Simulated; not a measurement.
**Charge state +1 of V_F (site 1) in K3LuF6 (P2_1/c)**

One charge state (+1) of a vacancy in K3LuF6 (P2_1/c), run in a cell of 60 host atoms with 1 F taken out.

Calculated with an electronic-structure code; plane-wave PAW DFT, PBEsol; relaxation and single points of a defect supercell at fixed charge in a uniform background.

## 1. The starting structure

The cell holds 59 atoms: 18 K, 6 Lu and 35 F. Its edges and angles: a = 14.077 Å, b = 9.014 Å, c = 10.807 Å, α = 66.9°, β = 120.1°, γ = 106.3°. It derives from K3LuF6 (space group P2_1/c). Nearest the centre at fractional (0.666, 0.656, 0.451): Lu21 at 2.13 Å, K5 at 2.55 Å, K14 at 2.64 Å, F27 at 2.97 Å, F39 at 2.97 Å, K8 at 2.99 Å, F42 at 3.05 Å, F30 at 3.06 Å. The cell carries charge +1.

Screening for the image-charge correction: ε∞ = (2.05, 2.05, 2.03), ε0 = principal values (6.91, 7.70, 17.26), from a response run on this crystal (DFPT, PBEsol) at that run's own cell.

The cell's shortest repeat is 9.0 Å.

## 2. Geometry, PBEsol

Each atom starts 0.05 Å or so off its site in a random direction. Forces are taken at one point at (¼, ¼, ¼). The cell holds 1 electron fewer than the neutral one, with a uniform background that keeps it neutral on the whole.

Input file qp1.relax/input.yaml:

```yaml
crystal:
  lattice:
    - [12.48474563, 6.50322292, -0.01484715]
    - [-6.24237281, 6.50322292, 0.00742358]
    - [-6.10451558, 0.0, 8.91719034]
  atoms:
    - { symbol: K, position: [0.0, 0.5, 0.0] }
    - { symbol: K, position: [0.33333333, 0.16666667, 0.0] }
    - { symbol: K, position: [0.66666667, 0.83333333, 0.0] }
    - { symbol: K, position: [0.16666667, 0.83333333, 0.5] }
    - { symbol: K, position: [0.5, 0.5, 0.5] }
    - { symbol: K, position: [0.83333333, 0.16666667, 0.5] }
    - { symbol: K, position: [0.25926035, 0.79369452, 0.24338091] }
    - { symbol: K, position: [0.59259369, 0.46036118, 0.24338091] }
    - { symbol: K, position: [0.92592702, 0.12702785, 0.24338091] }
    - { symbol: K, position: [0.07407298, 0.87297215, 0.75661909] }
    - { symbol: K, position: [0.40740631, 0.53963882, 0.75661909] }
    - { symbol: K, position: [0.74073965, 0.20630548, 0.75661909] }
    - { symbol: K, position: [0.27604289, 0.27691198, 0.25661909] }
    - { symbol: K, position: [0.60937623, 0.94357864, 0.25661909] }
    - { symbol: K, position: [0.94270956, 0.61024531, 0.25661909] }
    - { symbol: K, position: [0.05729044, 0.38975469, 0.74338091] }
    - { symbol: K, position: [0.39062377, 0.05642136, 0.74338091] }
    - { symbol: K, position: [0.72395711, 0.72308802, 0.74338091] }
    - { symbol: Lu, position: [0.16666667, 0.33333333, 0.5] }
    - { symbol: Lu, position: [0.5, 0.0, 0.5] }
    - { symbol: Lu, position: [0.83333333, 0.66666667, 0.5] }
    - { symbol: Lu, position: [0.0, 0.0, 0.0] }
    - { symbol: Lu, position: [0.33333333, 0.66666667, 0.0] }
    - { symbol: Lu, position: [0.66666667, 0.33333333, 0.0] }
    - { symbol: F, position: [0.17305622, 0.59188997, 0.4246761] }
    - { symbol: F, position: [0.50638956, 0.25855664, 0.4246761] }
    - { symbol: F, position: [0.83972289, 0.92522331, 0.4246761] }
    - { symbol: F, position: [0.16027711, 0.07477669, 0.5753239] }
    - { symbol: F, position: [0.49361044, 0.74144336, 0.5753239] }
    - { symbol: F, position: [0.82694378, 0.40811003, 0.5753239] }
    - { symbol: F, position: [0.17024124, 0.09470495, 0.0753239] }
    - { symbol: F, position: [0.50357457, 0.76137162, 0.0753239] }
    - { symbol: F, position: [0.83690791, 0.42803829, 0.0753239] }
    - { symbol: F, position: [0.16309209, 0.57196171, 0.9246761] }
    - { symbol: F, position: [0.49642543, 0.23862838, 0.9246761] }
    - { symbol: F, position: [0.82975876, 0.90529505, 0.9246761] }
    - { symbol: F, position: [0.11139084, 0.32784885, 0.27833662] }
    - { symbol: F, position: [0.44472417, -0.00548449, 0.27833662] }
    - { symbol: F, position: [0.77805751, 0.66118218, 0.27833662] }
    - { symbol: F, position: [0.22194249, 0.33881782, 0.72166338] }
    - { symbol: F, position: [0.55527583, 1.00548449, 0.72166338] }
    - { symbol: F, position: [0.88860916, 0.67215115, 0.72166338] }
    - { symbol: F, position: [0.01476895, 0.92447074, 0.22166338] }
    - { symbol: F, position: [0.34810228, 0.5911374, 0.22166338] }
    - { symbol: F, position: [0.68143562, 0.25780407, 0.22166338] }
    - { symbol: F, position: [0.31856438, 0.74219593, 0.77833662] }
    - { symbol: F, position: [0.65189772, 0.4088626, 0.77833662] }
    - { symbol: F, position: [0.98523105, 0.07552926, 0.77833662] }
    - { symbol: F, position: [-0.0010735, 0.32239828, 0.45068162] }
    - { symbol: F, position: [0.33225984, 0.98906495, 0.45068162] }
    - { symbol: F, position: [0.66559317, 0.65573161, 0.45068162] }
    - { symbol: F, position: [0.33440683, 0.34426839, 0.54931838] }
    - { symbol: F, position: [0.66774016, 0.01093505, 0.54931838] }
    - { symbol: F, position: [1.0010735, 0.67760172, 0.54931838] }
    - { symbol: F, position: [0.04862335, 0.77270143, 0.04931838] }
    - { symbol: F, position: [0.38195669, 0.4393681, 0.04931838] }
    - { symbol: F, position: [0.71529002, 0.10603476, 0.04931838] }
    - { symbol: F, position: [0.28470998, 0.89396524, 0.95068162] }
    - { symbol: F, position: [0.61804331, 0.5606319, 0.95068162] }
    - { symbol: F, position: [0.95137665, 0.22729857, 0.95068162] }
  supercell: [1, 1, 1]
  defects: [{ vacancy: 50 }]
total_charge: 1
basis:
  ecutwfc: 420
  xc_grid: 2
hamiltonian:
  xc: pbesol
kpoints:
  mp_grid: { grid: [1, 1, 1], shift: [0.25, 0.25, 0.25] }
scf:
  occupations: { method: fixed }
  max_iter: 100
output:
  forces: true
  charged_corrections:
    epsilon: [2.05, 2.05, 2.03]
    static_epsilon: [[8.0, 0.0, -3.17], [0.0, 7.7, 0.0], [-3.17, 0.0, 16.17]]
relax:
  f_tol: 0.02
  max_steps: 80
  random_displacement: { amplitude: 0.05, seed: 4377 }
checkpoint:
  write: "../qp1.relax.run"
  compress: false
  write_wavefunctions: true
  write_every: 100000
```

Run with:

```
dft run input.yaml --threads 4 --pin off --max-ram 7536MiB --backend cpu --events-out ev --progress --plain --runs-dir out
```

Numbers of over 12 decimals in the logs are rounded to 6 here.

What it wrote:

```text
[... repeated set-up lines and file paths are left out, and long positions are rounded to six places ...]
Engine: dft, x86_64-unknown-linux-gnu
Pseudopotentials: kind: paw
Pseudopotential: K, paw, valence charge 9, recommended cutoff 420 eV (normal), K.paw
Pseudopotential: Lu, paw, valence charge 25, recommended cutoff 420 eV (normal), Lu.paw
Pseudopotential: F, paw, valence charge 7, recommended cutoff 420 eV (normal), F.paw
Functional definition: PBEsol
  exchange = pbesol_x
  correlation = pbesol_c
Crystal: 59 atoms, lattice volume = 1085.110 Å³
Basis set: ecut = 420 eV, 21221 PW (Γ), exchange–correlation on 192×128×150 points (8 copies of the dense FFT grid, shifted against one another)
Bands: 337, of which v1, the nominal top of the filled ones, is band 278 counted from 1 (277 counted from 0)
Symmetry: 1 space group operations
k-points: 1
Non-local potential: K, projectors of the file, l = 0: 3, l = 1: 2, l = 2: 2
Non-local potential: Lu, projectors of the file, l = 0: 3, l = 1: 2, l = 2: 2, l = 3: 3
Non-local potential: F, projectors of the file, l = 0: 2, l = 1: 2, l = 2: 1
PAW form: soft (Blöchl's): semilocal exchange-correlation on the pseudo side does not see the compensation charge
PAW frozen core: K, regenerated for the run's functional, and the local potential with it (the file was generated under x = pbe(κ = 0.804, μ = 0.219515), c = pbe(β = 0.066725))
PAW frozen core: Lu, regenerated for the run's functional, and the local potential with it (the file was generated under x = pbe(κ = 0.804, μ = 0.219515), c = pbe(β = 0.066725))
PAW frozen core: F, regenerated for the run's functional, and the local potential with it (the file was generated under x = pbe(κ = 0.804, μ = 0.219515), c = pbe(β = 0.066725))
PAW one-centre angular grid: K, 110 points (default); XC on 64 Gauss nodes
PAW one-centre angular grid: Lu, 590 points (default); XC on 64 Gauss nodes
PAW one-centre angular grid: F, 110 points (default); XC on 64 Gauss nodes
Initial density: superposition of atomic densities (neutral atoms scaled as one to the charged cell's electrons: chi_scale 0, normalization atom), corrected by the library's trained network
Initial wavefunctions: pseudopotential atomic-orbital guess
Functional: x = pbesol(κ = 0.804, μ = 0.123457), c = pbesol(β = 0.046)
SCF iter   1: F=—  HF=-143073.295738 eV  |F-HF|=—  |Δ(HF+E_count)|=         —  Δρ=8.98e-3  dr2=1.07e0  ethr=1.77e-3  ⟨swp⟩=5.0  Hψ=1039  notcnv=0  defer=55
preconditioner: auto → Resta (q_TF=auto, 2.441 Å⁻¹)  ε∞=3.3  [insulator: Δε(μ)=4.200 eV  Ē_g=17.209 eV  n_scr=270 (ndim 8)  ℏωp=26.3 eV  f_vac=0.208  ε∞_Penn≈3.3]
SCF iter   2: F=—  HF=-143073.040903 eV  |F-HF|=—  |Δ(HF+E_count)|=   2.55e-1  Δρ=2.78e-3  dr2=2.31e-1  ethr=1.92e-4  ⟨swp⟩=3.0  Hψ=757  notcnv=0  defer=57
SCF iter   3: F=—  HF=-143072.988572 eV  |F-HF|=—  |Δ(HF+E_count)|=   5.23e-2  Δρ=1.74e-3  dr2=1.09e-1  ethr=4.16e-5  ⟨swp⟩=3.0  Hψ=435  notcnv=0  defer=57
SCF iter   4: F=—  HF=-143072.977851 eV  |F-HF|=—  |Δ(HF+E_count)|=   1.07e-2  Δρ=1.28e-3  dr2=2.56e-2  ethr=1.97e-5  ⟨swp⟩=3.0  Hψ=566  notcnv=0  defer=57
SCF iter   5: F=—  HF=-143072.979547 eV  |F-HF|=—  |Δ(HF+E_count)|=   1.70e-3  Δρ=4.60e-4  dr2=5.02e-3  ethr=4.61e-6  ⟨swp⟩=3.0  Hψ=630  notcnv=0  defer=57
SCF iter   6: F=—  HF=-143072.982341 eV  |F-HF|=—  |Δ(HF+E_count)|=   2.79e-3  Δρ=1.38e-4  dr2=3.85e-4  ethr=9.03e-7  ⟨swp⟩=3.0  Hψ=560  notcnv=0  defer=57
SCF iter   7: F=—  HF=-143072.983014 eV  |F-HF|=—  |Δ(HF+E_count)|=   6.72e-4  Δρ=1.08e-4  dr2=1.12e-4  ethr=6.93e-8  ⟨swp⟩=3.0  Hψ=564  notcnv=0  defer=57
SCF iter   8: F=—  HF=-143072.983132 eV  |F-HF|=—  |Δ(HF+E_count)|=   1.18e-4  Δρ=6.49e-5  dr2=3.58e-5  ethr=2.02e-8  ⟨swp⟩=3.0  Hψ=629  notcnv=0  defer=57
SCF iter   9: F=-143072.983133 eV  HF=-143072.983137 eV  |F-HF|=4.34e-6  |Δ(HF+E_count)|=   5.30e-6  Δρ=2.47e-5  dr2=4.62e-6  ethr=1.80e-9  ⟨swp⟩=3.0  Hψ=1475  notcnv=0
SCF 1 converged in 9 iterations: F = -143072.983133 eV  dr2 = 4.62e-6
  greatest PAW one-centre occupation: 0.998 electrons in one spin orbital (limit 2), on the Lu atom at site 22 (counted from 0), in its partial waves of l = 0
relax step   1: F+E_penalty+E_count = -143072.98313305 eV  Δ(F+E_penalty+E_count) = +0.000e0 eV  max|allowed force component| = 2.426e0 eV/Å  Δτ_max = 0.0000 Å  (9 SCF iters, dr2 threshold 1.00e-5 eV, accepted)
[... the SCF cycles and remarks between the steps are left out from here to the last step ...]
relax step   2: F+E_penalty+E_count = -143074.11819586 eV  Δ(F+E_penalty+E_count) = -1.135e0 eV  max|allowed force component| = 4.157e-1 eV/Å  Δτ_max = 0.1937 Å  (8 SCF iters, dr2 threshold 1.00e-4 eV, accepted)
relax step   3: F+E_penalty+E_count = -143074.33576376 eV  Δ(F+E_penalty+E_count) = -2.176e-1 eV  max|allowed force component| = 1.254e-1 eV/Å  Δτ_max = 0.2000 Å  (9 SCF iters, dr2 threshold 1.08e-5 eV, accepted)
relax step   4: F+E_penalty+E_count = -143074.37872710 eV  Δ(F+E_penalty+E_count) = -4.296e-2 eV  max|allowed force component| = 7.798e-2 eV/Å  Δτ_max = 0.2000 Å  (9 SCF iters, dr2 threshold 9.83e-7 eV, accepted)
relax step   5: F+E_penalty+E_count = -143074.40774116 eV  Δ(F+E_penalty+E_count) = -2.901e-2 eV  max|allowed force component| = 6.596e-2 eV/Å  Δτ_max = 0.2000 Å  (9 SCF iters, dr2 threshold 5.53e-7 eV, accepted)
relax step   6: F+E_penalty+E_count = -143074.42933028 eV  Δ(F+E_penalty+E_count) = -2.159e-2 eV  max|allowed force component| = 1.837e-1 eV/Å  Δτ_max = 0.1987 Å  (8 SCF iters, dr2 threshold 1.68e-6 eV, accepted)
relax step   7: F+E_penalty+E_count = -143074.44931631 eV  Δ(F+E_penalty+E_count) = -1.999e-2 eV  max|allowed force component| = 2.121e-1 eV/Å  Δτ_max = 0.2000 Å  (7 SCF iters, dr2 threshold 2.42e-5 eV, accepted)
relax step   8: F+E_penalty+E_count = -143074.46734476 eV  Δ(F+E_penalty+E_count) = -1.803e-2 eV  max|allowed force component| = 1.268e-1 eV/Å  Δτ_max = 0.1946 Å  (7 SCF iters, dr2 threshold 4.50e-5 eV, accepted)
relax step   9: F+E_penalty+E_count = -143074.48432187 eV  Δ(F+E_penalty+E_count) = -1.698e-2 eV  max|allowed force component| = 1.381e-1 eV/Å  Δτ_max = 0.1970 Å  (7 SCF iters, dr2 threshold 5.74e-6 eV, accepted)
relax step  10: F+E_penalty+E_count = -143074.49795324 eV  Δ(F+E_penalty+E_count) = -1.363e-2 eV  max|allowed force component| = 1.379e-1 eV/Å  Δτ_max = 0.1938 Å  (7 SCF iters, dr2 threshold 6.81e-6 eV, accepted)
relax step  11: F+E_penalty+E_count = -143074.50396750 eV  Δ(F+E_penalty+E_count) = -6.014e-3 eV  max|allowed force component| = 2.362e-2 eV/Å  Δτ_max = 0.0915 Å  (6 SCF iters, dr2 threshold 1.90e-5 eV, accepted)
relax step  12: F+E_penalty+E_count = -143074.50398004 eV  Δ(F+E_penalty+E_count) = -1.254e-5 eV  max|allowed force component| = 2.235e-2 eV/Å  Δτ_max = 0.0000 Å  (5 SCF iters, accepted)
SCF iter   1: F=—  HF=-143074.508207 eV  |F-HF|=—  |Δ(HF+E_count)|=         —  Δρ=1.30e-3  dr2=1.10e-2  ethr=2.13e-5  ⟨swp⟩=5.0  Hψ=735  notcnv=0  defer=57
SCF iter   2: F=—  HF=-143074.504673 eV  |F-HF|=—  |Δ(HF+E_count)|=   3.53e-3  Δρ=5.09e-4  dr2=1.42e-3  ethr=1.97e-6  ⟨swp⟩=2.0  Hψ=627  notcnv=0  defer=57
SCF iter   3: F=—  HF=-143074.504319 eV  |F-HF|=—  |Δ(HF+E_count)|=   3.55e-4  Δρ=1.66e-4  dr2=1.10e-4  ethr=2.55e-7  ⟨swp⟩=2.0  Hψ=560  notcnv=0  defer=57
SCF iter   4: F=—  HF=-143074.504338 eV  |F-HF|=—  |Δ(HF+E_count)|=   1.96e-5  Δρ=6.39e-5  dr2=2.71e-5  ethr=1.97e-8  ⟨swp⟩=2.0  Hψ=524  notcnv=0  defer=54
SCF iter   5: F=—  HF=-143074.504439 eV  |F-HF|=—  |Δ(HF+E_count)|=   1.00e-4  Δρ=1.17e-5  dr2=1.98e-6  ethr=4.87e-9  ⟨swp⟩=2.0  Hψ=536  notcnv=0  defer=54
SCF iter   6: F=—  HF=-143074.504440 eV  |F-HF|=—  |Δ(HF+E_count)|=   9.33e-7  Δρ=5.34e-6  dr2=3.17e-7  ethr=3.56e-10  ⟨swp⟩=2.0  Hψ=561  notcnv=0  defer=54
SCF iter   7: F=-143074.504439 eV  HF=-143074.504439 eV  |F-HF|=4.51e-9  |Δ(HF+E_count)|=   1.84e-7  Δρ=2.73e-6  dr2=7.44e-8  ethr=1.80e-11  ⟨swp⟩=5.0  Hψ=1453  notcnv=0
SCF 13 converged in 7 iterations: F = -143074.504439 eV  dr2 = 7.44e-8
relax step  13: F+E_penalty+E_count = -143074.50443944 eV  Δ(F+E_penalty+E_count) = -4.594e-4 eV  max|allowed force component| = 1.964e-3 eV/Å  Δτ_max = 0.0259 Å  (7 SCF iters, accepted)
NSCF: frozen V_eff on 1 k-points
the band table was solved once a step of the walk had ended and its energy, with any forces and stress, was formed, with the checks that follow a solve (1435 applications of the Hamiltonian). They found nothing against the state; [...]
SCF converged after 7 iterations
Free energy (F): -143074.504439 eV
Harris-Foulkes:  -143074.504439 eV  (|F-HF|=4.51e-9)
Internal energy: -143074.504439 eV  (E = F + TS)
E sigma→0 (E₀):  -143074.504439 eV
Fermi energy:    2.531965 eV
--- Per-component energies (eV) ---
  E_band       = -3893.291556
  E_kinetic    = 14312.906559
  E_local      = -87147.780671  (includes V_loc(G=0)·N_el)
  E_nonlocal   = 6326.627754
  E_hartree    = 35703.428912
  E_xc         = -6468.298711
  E_vxc        = -8058.808803  (∫ρ·V_xc dr)
  E_paw        = -64022.302408  (= ΣΔE_a)
  E_vpaw       = -733.159601  (= ΣTr[D̂ρ^β])
  E_aug_tail   = 0.071355  (compensation charges beyond the density's cutoff)
  E_ewald      = -41789.737661
  E_core_change = 10.580431  (= ΣΔE_core)
  E_smearing   = -0.000000  (= −TS)
  E_closure    = -0.000000  (closes the sum)
  E_deformation_potential = 12.785719  (in the stress; not in F)
  Σ components = -143074.504439   (vs F -143074.504439, Δ=0.00e0)
--- Forces (eV/Å), atoms counted from 1 ---
  atom   1  K      0.00004677     0.00068257    -0.00024603
  atom   2  K      0.00019236     0.00031936    -0.00025828
  [... 2 atoms left out ...]
  atom   5  K     -0.00005756     0.00081212    -0.00000407
  [... 2 atoms left out ...]
  atom   8  K      0.00000872    -0.00059994    -0.00022083
  [... 5 atoms left out ...]
  atom  14  K     -0.00041266    -0.00083233     0.00020106
  [... 3 atoms left out ...]
  atom  18  K     -0.00061514    -0.00074878    -0.00084507
  [... 2 atoms left out ...]
  atom  21  Lu    -0.00131003    -0.00196286     0.00040056
  [... 5 atoms left out ...]
  atom  27  F      0.00033321     0.00103521    -0.00129099
  [... 2 atoms left out ...]
  atom  30  F     -0.00187420     0.00184388     0.00029962
  [... 1 atom left out ...]
  atom  32  F      0.00013455    -0.00012615    -0.00086080
  [... 6 atoms left out ...]
  atom  39  F      0.00069500     0.00005982    -0.00008906
  [... 2 atoms left out ...]
  atom  42  F     -0.00005941     0.00089235    -0.00045574
  [... 17 atoms left out ...]
  max |Σ_I F_I| component: 6.76e-5 eV/Å
--- Charged-cell corrections in eV (Makov–Payne, q = +1.000 e, ε = [[8.000, 0.000, -3.170], [0.000, 7.700, 0.000], [-3.170, 0.000, 16.170]]) ---
  F (periodic)     = -143074.504439  (uncorrected; the corrections below are reported, never added to it)
  E_corr1          = +0.191189  (monopole, q²α_M/2ε̄L, of the cell on which ε is isotropic)
  F Makov-Payne    = -143074.313251  (F + E_corr1; no measured alignment; for a localised charge, not one spread in a band: unchecked)
  no potential alignment in this run, which stands beside a crystal: run the host's input off dft write-host-input, and read the two finished runs by dft place-levels (neither reads a slab, a wire or a sheet, whose cell leaves a vacuum)
--- Band table (eV) ---
  k-point 0: bands = ["-50.1227", "-49.4807", "-49.4376", "-49.4167", [... 329 left out ...] "12.4153", "12.4645", "12.4829", "12.5332"]
--- Relaxed structure (13 steps of the walk, 13 accepted, 0 SCFs on fresh bases) ---
  F+E_penalty+E_count = -143074.50443944 eV   max|allowed force component| = 1.964e-3 eV/Å
  atoms:
    - { symbol: K, position: [0.005296, 0.512485, -0.003777] }
    - { symbol: K, position: [0.338653, 0.165657, 0.008350] }
    [... 2 atoms left out ...]
    - { symbol: K, position: [0.505579, 0.494142, 0.496354] }
    [... 2 atoms left out ...]
    - { symbol: K, position: [0.591099, 0.442696, 0.240599] }
    [... 5 atoms left out ...]
    - { symbol: K, position: [0.594031, 0.975172, 0.215451] }
    [... 3 atoms left out ...]
    - { symbol: K, position: [0.731974, 0.725488, 0.761126] }
    [... 2 atoms left out ...]
    - { symbol: Lu, position: [0.839655, 0.675687, 0.493252] }
    [... 5 atoms left out ...]
    - { symbol: F, position: [0.808984, 0.915380, 0.394180] }
    [... 2 atoms left out ...]
    - { symbol: F, position: [0.717088, 0.496640, 0.519759] }
    [... 1 atom left out ...]
    - { symbol: F, position: [0.515201, 0.739268, 0.103332] }
    [... 6 atoms left out ...]
    - { symbol: F, position: [0.780642, 0.648328, 0.281236] }
    [... 2 atoms left out ...]
    - { symbol: F, position: [0.894884, 0.700999, 0.706072] }
    [... 17 atoms left out ...]
```

It took 1.7 min on 4 threads of Intel Xeon 6975P-C (Granite Rapids), shared host; peak memory 2.3 GiB.

Step by step:

```tsv
step	energy less that of the first step (eV)	largest force component (eV/Å)
1	0.0000	2.4261
2	-1.1351	0.4157
3	-1.3526	0.1254
4	-1.3956	0.0780
5	-1.4246	0.0660
6	-1.4462	0.1837
7	-1.4662	0.2121
8	-1.4842	0.1268
9	-1.5012	0.1381
10	-1.5148	0.1379
11	-1.5208	0.0236
12	-1.5208	0.0223
13	-1.5213	0.0020
```

The atoms that moved most (Å, from the sites as typed, ahead of the random displacement, the mean shift of all atoms taken out):

```tsv
atom	dx	dy	dz	length
F30	-1.585	-0.145	-0.496	1.667
F53	0.227	-0.430	0.005	0.487
K16	0.257	0.147	0.381	0.483
F27	-0.136	-0.270	-0.274	0.408
K14	-0.138	0.099	-0.369	0.407
K10	-0.084	0.231	0.264	0.361
F32	0.112	-0.074	0.247	0.281
F42	-0.007	0.222	-0.142	0.264
```

The largest force component ends at 0.0020 eV/Å, within the tolerance of 0.02 eV/Å. The energy fell by 1.52 eV, counted from the randomly displaced start.

Neighbours of the ideal centre at the end:

```tsv
atom	distance (Å)
F30	1.530
Lu21	2.221
K5	2.480
F27	2.718
K14	3.015
F39	3.019
F42	3.066
K8	3.136
F32	3.137
```

[end of part 1 of 2]

[Logs are printed without paths, hosts, clocks, repeated set-up lines and the standing remarks that a program may print on its own settings, such as how far it seeks lower states.]

[Hosts, paths, dates, database ids (printed as entryN), source tags and the programs' standing remarks are cut or masked in the printed files.]

[A defect's name tells the site on which it was built; relaxed atoms can leave that site.]

[For some hosts the program warned that the k-mesh of the response run may be too coarse for force constants and the static dielectric constant; such warnings are not shown here.]
